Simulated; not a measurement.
# The vacancy V_Sn in SnO2 (P4_2/mnm) at charge −2, part 2 of 2

How does the lattice of SnO2 (P4_2/mnm) respond to V_Sn at charge −2, and which states lie at the filling edge? The model is a cell of 72 host atoms with 1 Sn taken out.

Plane-wave PAW DFT, r2SCAN; relaxation and single points of a defect supercell at fixed charge in a uniform background.

So far: Set-up; Relaxation, r2SCAN.

**3. Levels and charges at this geometry**

Level of this step: plane-wave PAW DFT, r2SCAN; single point of a charged defect supercell on the structure relaxed with r2SCAN; PAW set soft_1.

Defect states can disperse in a cell of this size, so the energy is taken again at a 2×2×2 shifted mesh, on the relaxed structure. This run also reports how far each state near the gap is spread, and the spin density at the nuclei.

The sampling is now a 2×2×2 shifted mesh.

Input file qm2_M2.point/input.yaml:

```yaml
crystal:
  checkpoint: "../qm2_M2.relax.run"
  host: checkpoint
total_charge: -2
basis:
  ecutwfc: 500
  xc_grid: 2
hamiltonian:
  xc: r2scan
  pseudopotentials: { kind: paw, paw: { folder: soft_1 } }
kpoints:
  mp_grid: { grid: [2, 2, 2], shift: [0.5, 0.5, 0.5] }
magnetization:
  spin_polarized: true
  initial_magnetization: 2
  spin_locking: { lock_magnetization: hard }
scf:
  occupations: { method: fermi_dirac, width: 0.01 }
  max_iter: 80
output:
  forces: true
  eigenvalues: true
  charged_corrections:
    epsilon: [4.6, 4.6, 4.91]
    static_epsilon: [13.48, 13.48, 10.42]
    defect_position: [0.5, 0.5, 0.666667]
  eigenstates: { localisation: true }
  populations: true
  efg: {}
checkpoint:
  read: "../qm2_M2.relax.run"
  write: "../qm2_M2.point.run"
  compress: false
  write_wavefunctions: false
  write_every: 100000
```

Run with:

```sh
dft run input.yaml --threads 8 --pin off --max-ram 15073MiB --backend cpu --events-out ev --progress --plain --runs-dir out
```

Numbers of over 12 decimals in the logs are rounded to 6 here.

Log:

```text
[...]
crystal.checkpoint: the structure is that of <dir>, a `relax` run, at its step 8: its result, under r2scan at a charge of -2 e; 71 atoms read, 0 with a starting moment; crystal.structure_sha256 for this input is
Sn: output.efg is read without spin–orbit coupling, which moves field gradients at and beside such atoms by some per cent and up to a factor of two; PAW files take it under magnetization.noncollinear and magnetization.spin_orbit
[...]
Crystal: 71 atoms, lattice volume = 869.415 Å³
Basis set: ecut = 500 eV, 22119 PW (Γ), exchange–correlation on 144×144×144 points (8 copies of the dense FFT grid, shifted against one another)
Bands: 378, of which v1, the nominal top of the filled ones, is band 306 counted from 1 (305 counted from 0)
Symmetry: 1 space group operations
[...]
k-points: 4 of 8 (time reversal used)
[...]
Stability of the state it starts from, as read at its close in the collinear treatment: not read, because the mixer in use, unlike msr1, does not test its closes by its own steps (another_mixer); its run was given moments
Starting moments: Σ|m| = 2 μB on 71 of 71 sites; this step starts from the density that it was given
[...]
SCF iter  19: F=-166161.127469 eV  HF=-166161.127469 eV  |F-HF|=1.02e-8  |Δ(HF+E_count)|=   2.79e-9  Δρ=1.32e-6 (↑7.84e-7 ↓1.32e-6)  dr2=2.68e-8  dr2_τ=3.57e-10  dr2_m=2.21e-9  M=2.000 μB ∫|m|=2.293 μB  ethr=1.36e-11  ⟨swp⟩=3.5  Hψ=6346  notcnv=0
SCF 1 converged in 19 iterations: F = -166161.127469 eV  dr2 = 2.68e-8
[...]
this state was not tested for a lower state beside it, because the mixer in use, unlike msr1, does not test its closes by its own steps (another_mixer; see scf.mixing.algorithm and scf.lower_state_search)
SCF converged after 19 iterations
Magnetization: 2.0000 μB (307.0000 up, 305.0000 down)
Absolute magnetization: 2.2980 μB (∫|ρ↑−ρ↓|, with the PAW one-centre terms)
[...]
Per-site moments (μB) at R_I (Å): [(-0.000416819, 0.844785), (-5.934256305700177e-5, 0.849764), (0.00213594, 0.849056), [... 68 left out ...]
Free energy (F): -166161.127469 eV
[...]
Internal energy: -166161.127443 eV  (E = F + TS)
E sigma→0 (E₀):  -166161.127456 eV
Entropy (-TS):   -0.000026 eV (-0.000 meV/atom)
Fermi energy:    8.746290 (↑ 9.862394, ↓ 8.746290) eV
[...]
--- Forces (eV/Å), atoms counted from 1 ---
  atom   1  Sn    -0.00379788     0.00003275    -0.00839739
  atom   2  Sn     0.00135406     0.00383896     0.00544015
  [... 10 atoms left out ...]
  atom  13  Sn    -0.00242425     0.00025528     0.00528011
  [... 4 atoms left out ...]
  atom  18  O      0.00792806     0.00699290    -0.02425753
  [... 9 atoms left out ...]
  atom  28  O     -0.00479744    -0.01340117     0.02438048
  [... 5 atoms left out ...]
  atom  34  O      0.01332333     0.00152523    -0.01438247
  [... 10 atoms left out ...]
  atom  45  O     -0.01547734    -0.00233623     0.02218625
  [... 5 atoms left out ...]
  atom  51  O     -0.00179743     0.01410951    -0.01315837
  [... 4 atoms left out ...]
  atom  56  Sn     0.00319256    -0.00403152     0.02817395
  [... 4 atoms left out ...]
  atom  61  Sn     0.01336701     0.00757578    -0.00112606
  atom  62  Sn     0.00012731    -0.00226786    -0.02507820
  [... 7 atoms left out ...]
  atom  70  O     -0.01753601    -0.01526504     0.02241759
  [... 1 atom left out ...]
  max |Σ_I F_I| component: 1.29e-4 eV/Å
--- PAW observables at the nuclei: V_zz in 10²¹ V/m², potentials from the cell's mean, atoms counted from 1 ---
  [... 24 lines on atoms farther from the defect left out ...]
  atom  13  Sn V_zz =    -8.082826   η = 0.6786   by run symmetry: allowed
            electrostatic potential = -8174.453157 V   contact ρ = 1310751.661091 e/Å³   contact ρ_s (e/Å³): all electrons -0.885172, valence -0.855756
  [... 8 lines on atoms farther from the defect left out ...]
  atom  18  O  V_zz =    -5.683603   η = 0.2318   by run symmetry: allowed
[...]
atom  28  O  V_zz =    -9.075154   η = 0.6302   by run symmetry: allowed
[...]
atom  34  O  V_zz =    -9.343721   η = 0.5884   by run symmetry: allowed
[...]
atom  45  O  V_zz =    -8.862736   η = 0.7022   by run symmetry: allowed
[...]
atom  51  O  V_zz =    -9.738570   η = 0.4607   by run symmetry: allowed
[...]
atom  56  Sn V_zz =    +5.723096   η = 0.1286   by run symmetry: allowed
[...]
atom  61  Sn V_zz =    -8.542628   η = 0.6042   by run symmetry: allowed
[...]
atom  62  Sn V_zz =    +5.881357   η = 0.0349   by run symmetry: allowed
[...]
atom  70  O  V_zz =    -5.020887   η = 0.7012   by run symmetry: allowed
[...]
F Makov-Payne    = n/a  (the rows are of the electrons' constant alone; dft place-levels tells what screens the charge)
[...]
--- Band table (eV; the first three rows and the last of 8) ---
[...]
[... further k-points left out ...]
--- Löwdin populations: 71 sites ---
  site symbol       q [e]    m [muB]
     0     Sn     12.1625    -0.0016
     1     Sn     12.1652    -0.0004
  [... 10 atoms left out ...]
    12     Sn     12.1668    -0.0114
  [... 4 atoms left out ...]
    17      O      6.6975     0.3684
  [... 9 atoms left out ...]
    27      O      6.7640     0.3023
  [... 5 atoms left out ...]
    33      O      6.7642     0.3036
  [... 10 atoms left out ...]
    44      O      6.7685     0.2921
  [... 5 atoms left out ...]
    50      O      6.7546     0.3258
  [... 4 atoms left out ...]
    55     Sn     12.1513    -0.0195
  [... 4 atoms left out ...]
    60     Sn     12.1673    -0.0104
    61     Sn     12.1528    -0.0193
  [... 7 atoms left out ...]
    69      O      6.7186     0.3236
  [... 1 atom left out ...]
  spilling = 0.005177 (of n_electrons = 612.000000)
```

Wall time 4.4 min (8 threads of Arm Neoverse V2, shared host); peak memory 13 GiB.

Reading the cycles: dr2 is the Hartree energy of the density residual (eV), the measure of convergence; HF is the Harris–Foulkes estimate of the energy, which meets the free energy F at convergence.

Under r2SCAN at a 2×2×2 shifted mesh the largest force component on this structure is 0.03 eV/Å.

From eigenstates.tsv, first k-point; energies on the run's zero. The participation number counts the atoms that a state is spread over, of 71; bands count from 0.

```csv
spin,band,energy (eV),occupation,participation,largest share on,share
down,299,8.309,1.00,9.8,O45,0.19
down,300,8.359,1.00,15.2,O70,0.14
down,301,8.541,1.00,8.8,O34,0.18
down,302,8.559,1.00,8.8,O18,0.19
down,303,8.619,1.00,9.1,O70,0.20
down,304,8.642,1.00,9.1,O45,0.17
down,305,8.858,0.00,8.3,O18,0.20
down,306,8.929,0.00,9.0,O28,0.16
down,307,11.418,0.00,67.7,Sn2,0.02
down,308,12.829,0.00,46.4,Sn38,0.04
down,309,13.019,0.00,49.8,Sn14,0.05
up,301,7.917,1.00,17.4,O45,0.13
up,302,8.094,1.00,10.3,O51,0.20
up,303,8.138,1.00,12.9,O34,0.21
up,304,8.153,1.00,11.1,O70,0.20
up,305,8.195,1.00,11.9,O45,0.19
up,306,8.300,1.00,13.7,O45,0.16
up,307,11.385,0.00,67.7,Sn8,0.02
up,308,12.789,0.00,46.3,Sn38,0.04
up,309,12.982,0.00,50.5,Sn14,0.04
up,310,13.114,0.00,56.1,Sn7,0.04
up,311,13.579,0.00,57.6,Sn37,0.03
```

Under r2SCAN at the first k-point of a 2×2×2 shifted mesh, the highest filled state is spin down, spread over 9 of 71 atoms, and the lowest empty one, 0.22 eV above it, is spin down, spread over 8 of 71 atoms.

Löwdin populations of the atoms near the centre, and their excess over far atoms of the same element, which can also hold differences between inequivalent host sites (the log counts sites from 0):

```csv
atom,distance from the centre (Å),electrons,excess
O18,2.06,6.697,-0.176
O70,2.07,6.719,-0.155
O45,2.21,6.768,-0.105
O28,2.21,6.764,-0.110
O34,2.21,6.764,-0.109
O51,2.21,6.755,-0.119
Sn62,3.15,12.153,-0.010
Sn56,3.16,12.151,-0.011
```

The largest moments in the atoms' spheres: O18 0.32, O70 0.28, O51 0.28, O34 0.26, O28 0.26, O45 0.25 μB.

Isotropic hyperfine couplings from the contact spin densities (Fermi contact term with core polarisation, no dipolar part), the largest:

```csv
atom,isotope,distance from the centre (Å),contact spin density (e/Å³),A (MHz)
Sn56,119Sn,3.16,-1.44,179.0
Sn62,119Sn,3.15,-1.35,167.5
Sn13,119Sn,3.66,-0.885,109.9
Sn7,119Sn,3.70,-0.825,102.5
Sn61,119Sn,3.65,-0.821,102.0
Sn49,119Sn,3.71,-0.783,97.2
Sn67,119Sn,3.70,-0.766,95.1
Sn31,119Sn,3.71,-0.746,92.7
Sn25,119Sn,3.71,-0.721,89.5
Sn43,119Sn,3.71,-0.705,87.6
```

**4. Results**

```json
{"charge": "−2", "total moment": "2.00 μB, locked in the input", "energy gained in the first finished relaxation of this state as set up": "2.21 eV, from the randomly displaced start", "largest displacement from the ideal sites": "0.16 Å", "atoms nearest to the centre": "O 2.06, O 2.07, O 2.21, O 2.21, O 2.21, O 2.21 Å", "highest filled state at the first k-point": "spin down, spread over 9 of 71 atoms", "lowest empty state at the first k-point": "0.22 eV above it, spin down, spread over 8 of 71 atoms", "largest moment in an atom's sphere": "0.32 μB on O18", "largest contact hyperfine coupling": "179 MHz (119Sn, Sn56)"}
```

What this shows: At charge −2 the cell relaxes by 2.21 eV from its start (a figure that depends in part on that start) in its first finished relaxation; after the last one (r2SCAN) atoms stand up to 0.16 Å from the ideal sites; at the first k-point the highest filled state is spread over 9 of 71 atoms and the lowest empty one lies 0.22 eV above it. The energy fell by 2.206 eV from the randomly displaced start; against the sites as typed, O51 ends farthest off, by 0.16 Å. What this leaves open: r2SCAN makes the gap too small and tends to spread out bound carriers; spin–orbit coupling, which can matter with heavy atoms, is left out.

[Logs are printed without paths, hosts, clocks, repeated set-up lines and the standing remarks that a program may print on its own settings, such as how far it seeks lower states.]

[Hosts, paths, dates, database ids (printed as entryN), source tags and the programs' standing remarks are cut or masked in the printed files.]

[A defect's name tells the site on which it was built; relaxed atoms can leave that site.]

[For some hosts the program warned that the k-mesh of the response run may be too coarse for force constants and the static dielectric constant; such warnings are not shown here.]
